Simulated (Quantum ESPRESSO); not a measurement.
# Angle-resolved view of monolayer AsP, part 6 of 10

Wanted: the bands by layer, the work function or ionisation potential, and valence spectra of monolayer AsP.

Quantum ESPRESSO 7.5; DFT, PBEsol, plane waves, ultrasoft GBRV pseudopotentials, scalar-relativistic (the session's first sound run).

So far, work function, upper face (eV): step 5 (planar potential and vacuum level) 4.08.

## 7. Bands by layer (continued)

A(k,E), total over k along the path and E. Zero: Fermi level.

Ten even steps from '_' (0.01 eV⁻¹) to '@' (4.10 eV⁻¹), each cell a mean:
```
____::**++**==----++##++--::______::==..::--==--==**..______
____::::**==========++**--______..==__--++==--==--..--______
__::..--==::==**++--..::::::____==..====________==..--..____
--..::--..**==..::--..__----==**--==**--::______..++==**----
--..==..::--::------==++==++++++==**------------==++==****--
::##::::::::::____::++--==++##**====::..::------::--++..==::
@@++**--..__..----::..--==----++==__________________..==..%%
====--++::________::--------......____________________--**++
________..----==--::____----________________________________
________..--------..__--..__--====__________________________
______::::________::==______::--::==________________________
------::__________------..::..____::--________________------
==++********++++**==--==**==--..____==**++++++********======
##--____........______..--======....::............______::##
--==..______________::==----==++##--::::____________::++++--
::--++--..__::----==++..__..----++--------________==++::--::
--::..==****--::----__..--::____..==__..----..::++--..------
__..----::..==**==----::__________::::____==**++....==--..__
________::++++----__________________==..__..::::++++::______
________....____..::__________________++****++==::__________
______....__________::______________________________________
______::______________::____________________________________
```
Columns: k along the path (Å⁻¹) from 0 to 3.30 (not evenly spaced); rows upwards: E (eV) from -7.7 to 4.84.

A(k,E), top over k along the path and E. Zero: Fermi level.

Values in eV⁻¹, 12 rows by 16 columns, each cell a mean:
```
0.02 0.34 0.50 0.38 0.36 0.48 0.45 0.09 0.03 0.14 0.20 0.35 0.32 0.27 0.05 0.01
0.18 0.13 0.17 0.27 0.27 0.18 0.16 0.21 0.20 0.19 0.20 0.04 0.05 0.17 0.23 0.11
0.26 0.12 0.07 0.09 0.08 0.10 0.14 0.28 0.39 0.37 0.33 0.35 0.35 0.37 0.35 0.41
0.31 0.28 0.06 0.05 0.06 0.10 0.24 0.26 0.18 0.07 0.02 0.06 0.06 0.04 0.13 0.21
0.06 0.08 0.22 0.29 0.27 0.20 0.13 0.07 0.03 0.01 0.01 0.01 0.01 0.01 0.03 0.08
0.02 0.06 0.17 0.15 0.16 0.17 0.05 0.06 0.13 0.08 0.01 0.01 0.01 0.01 0.01 0.02
0.17 0.26 0.14 0.10 0.12 0.18 0.20 0.08 0.02 0.12 0.20 0.25 0.26 0.28 0.26 0.19
0.24 0.05 0.05 0.07 0.05 0.02 0.11 0.21 0.22 0.20 0.18 0.13 0.11 0.08 0.12 0.25
0.10 0.11 0.07 0.04 0.05 0.08 0.06 0.17 0.21 0.18 0.15 0.04 0.02 0.15 0.16 0.10
0.08 0.12 0.15 0.18 0.18 0.16 0.13 0.02 0.01 0.07 0.03 0.14 0.16 0.09 0.10 0.07
0.00 0.01 0.10 0.13 0.12 0.05 0.01 0.00 0.00 0.02 0.11 0.13 0.13 0.08 0.01 0.00
0.00 0.03 0.03 0.01 0.01 0.06 0.02 0.00 0.00 0.00 0.01 0.01 0.01 0.00 0.00 0.00
```
Columns: k along the path (Å⁻¹) from 0 to 3.30 (not evenly spaced); rows upwards: E (eV) from -7.7 to 4.84.

A(k,E), middle over k along the path and E. Zero: Fermi level.

Values in eV⁻¹, 12 rows by 16 columns, each cell a mean:
```
0.01 0.12 0.17 0.09 0.08 0.17 0.13 0.01 0.01 0.15 0.25 0.33 0.37 0.27 0.04 0.01
0.08 0.12 0.25 0.23 0.24 0.09 0.13 0.12 0.15 0.18 0.27 0.04 0.07 0.28 0.16 0.05
0.13 0.16 0.28 0.26 0.17 0.35 0.30 0.30 0.27 0.33 0.23 0.30 0.30 0.39 0.23 0.19
0.34 0.34 0.17 0.16 0.23 0.24 0.30 0.22 0.26 0.10 0.02 0.05 0.05 0.03 0.32 0.24
0.11 0.17 0.12 0.18 0.18 0.11 0.16 0.16 0.06 0.01 0.01 0.01 0.01 0.01 0.07 0.15
0.02 0.08 0.21 0.16 0.17 0.16 0.04 0.24 0.39 0.09 0.01 0.01 0.01 0.01 0.01 0.02
0.25 0.34 0.13 0.10 0.11 0.20 0.32 0.29 0.05 0.12 0.17 0.22 0.23 0.23 0.20 0.23
0.47 0.09 0.06 0.06 0.05 0.08 0.39 0.45 0.43 0.23 0.19 0.12 0.10 0.07 0.16 0.45
0.32 0.46 0.32 0.23 0.27 0.42 0.18 0.26 0.39 0.28 0.23 0.06 0.03 0.21 0.31 0.30
0.22 0.29 0.39 0.38 0.33 0.21 0.19 0.03 0.02 0.23 0.06 0.21 0.23 0.21 0.36 0.21
0.01 0.02 0.11 0.20 0.20 0.07 0.01 0.01 0.01 0.06 0.30 0.31 0.33 0.25 0.03 0.01
0.00 0.03 0.03 0.01 0.01 0.08 0.03 0.00 0.00 0.01 0.02 0.02 0.02 0.01 0.01 0.00
```
Columns: k along the path (Å⁻¹) from 0 to 3.30 (not evenly spaced); rows upwards: E (eV) from -7.7 to 4.84.

Peaks of A(k,E) at the labelled points: for each region the eleven nearest the zero at most, each over 6 % of that point's highest, and the highest may be left out; weight and spread sum the levels within three half widths or 0.3 eV, so near peaks share levels. Peaks of the spectral function, the first 40 of 122 rows:

```csv
point,weight on,E (eV),A (1/eV),weight near the peak,rms spread of levels (eV)
X,total,-4.66,3.24,1,0
X,total,-3.68,3.375,1,0
X,total,-3.04,4.227,2,0.088
X,total,-2.88,4.375,2,0.088
X,total,-2.56,3.74,1,0
X,total,-1.94,3.361,1,0
X,total,0.94,9.302,4,0.084
X,total,2.16,3.354,1,0
X,total,2.76,3.316,1,0
X,top,-4.66,0.352,0.109,0
X,top,-3.68,0.299,0.088,0
X,top,-2.86,0.669,0.239,0.073
X,top,-2.56,0.351,0.085,0
X,top,-1.94,0.448,0.135,0
X,top,0.94,0.823,0.367,0.087
X,top,2.16,0.877,0.267,0
X,top,2.76,0.845,0.257,0
X,middle,-4.66,0.955,0.296,0
X,middle,-3.68,0.912,0.274,0
X,middle,-3.02,0.913,0.446,0.088
X,middle,-2.88,0.979,0.446,0.088
X,middle,-2.56,0.618,0.156,0
X,middle,-1.94,0.578,0.171,0
X,middle,0.92,1.028,0.431,0.082
X,middle,2.16,0.331,0.098,0
X,middle,2.76,0.334,0.1,0
Γ,total,-4.12,3.285,1,0
Γ,total,-2.58,3.412,1,0
Γ,total,-2.18,3.417,1,0
Γ,total,-0.36,3.609,2,0.137
Γ,total,-0.1,3.602,2,0.137
Γ,total,1.14,3.269,1,0
Γ,total,2.28,3.277,1,0
Γ,total,3.34,4.043,2,0.094
Γ,total,3.5,4.085,2,0.094
Γ,total,4.06,3.477,1,0
Γ,total,4.62,3.376,1,0
Γ,top,-4.98,0.254,0.174,0.109
Γ,top,-4.12,0.13,0.038,0
Γ,top,-2.58,0.367,0.11,0
```

States with weight above 0.08 nearest the zero at X of the zone, within the window kept, -7.9 to 4.9 eV (levels that the program groups as degenerate share a row):

```csv
E (eV),"weight, total","weight, top","weight, middle"
-3.04,1.00,0.05,0.21
-2.87,1.00,0.19,0.23
-2.56,1.00,0.09,0.16
-1.94,1.00,0.14,0.17
0.89,1.00,0.08,0.12
0.92,1.00,0.08,0.12
0.97,1.00,0.10,0.10
1.11,1.00,0.11,0.10
2.17,1.00,0.27,0.10
2.76,1.00,0.26,0.10
```

States with weight above 0.08 nearest the zero at Γ of the zone, within the window kept, -7.9 to 4.9 eV (levels that the program groups as degenerate share a row):

```csv
E (eV),"weight, total","weight, top","weight, middle"
-4.13,1.00,0.04,0.25
-2.58,1.00,0.11,0.07
-2.18,1.00,0.07,0.08
-0.36,1.00,0.20,0.24
-0.09,1.00,0.27,0.12
1.14,1.00,0.05,0.26
2.29,1.00,0.07,0.16
3.33,1.00,0.04,0.26
3.51,1.00,0.25,0.02
4.06,1.00,0.27,0.06
```

States with weight above 0.08 nearest the zero at Y of the zone, within the window kept, -7.9 to 4.9 eV (levels that the program groups as degenerate share a row):

```csv
E (eV),"weight, total","weight, top","weight, middle"
-2.96,1.00,0.04,0.22
-2.47,1.00,0.05,0.17
-1.17,1.00,0.03,0.33
-0.70,1.00,0.09,0.28
1.05,1.00,0.15,0.09
1.62,1.00,0.13,0.07
1.84,1.00,0.07,0.14
2.01,1.00,0.06,0.14
2.60,1.00,0.20,0.11
2.76,1.00,0.26,0.13
```

States with weight above 0.08 nearest the zero at S of the zone, within the window kept, -7.9 to 4.9 eV (levels that the program groups as degenerate share a row):

```csv
E (eV),"weight, total","weight, top","weight, middle"
-6.25,1.00,0.08,0.19
-6.04,1.00,0.07,0.18
-5.32,1.00,0.10,0.14
-5.01,1.00,0.09,0.12
-2.50,1.00,0.18,0.17
-2.17,1.00,0.24,0.21
1.80,1.00,0.24,0.18
2.35,1.00,0.22,0.22
4.30,1.00,0.21,0.22
4.48,1.00,0.21,0.16
```

Measured cost of this study's runs, whether or not they are used above (Quantum ESPRESSO's pw.x, PBEsol, AsP, 4 atoms, cutoff 544.2 eV), all on 4 MPI ranks of Arm Neoverse V2, shared host:

| run | k-mesh | wall time |
| --- | --- | --- |
| SCF | 8×6×1 | 23 s |
| bands at fixed density | – | 53 s |

Each time is that of one step. Some steps read the files of earlier runs, which need not all be listed here.

(Continued in part 7 of 10.)

[Logs are printed without paths, hosts, clocks, repeated set-up lines and the standing remarks that a program may print on its own settings, such as how far it seeks lower states.]

[Hosts, paths, dates, database ids (printed as entryN), source tags and the programs' standing remarks are cut or masked in the printed files.]

[Maps of the electrostatic potential energy from the unnamed code leave out the sawtooth potential of an applied field or a dipole correction, so their vacuum need not be flat; work functions include it.]
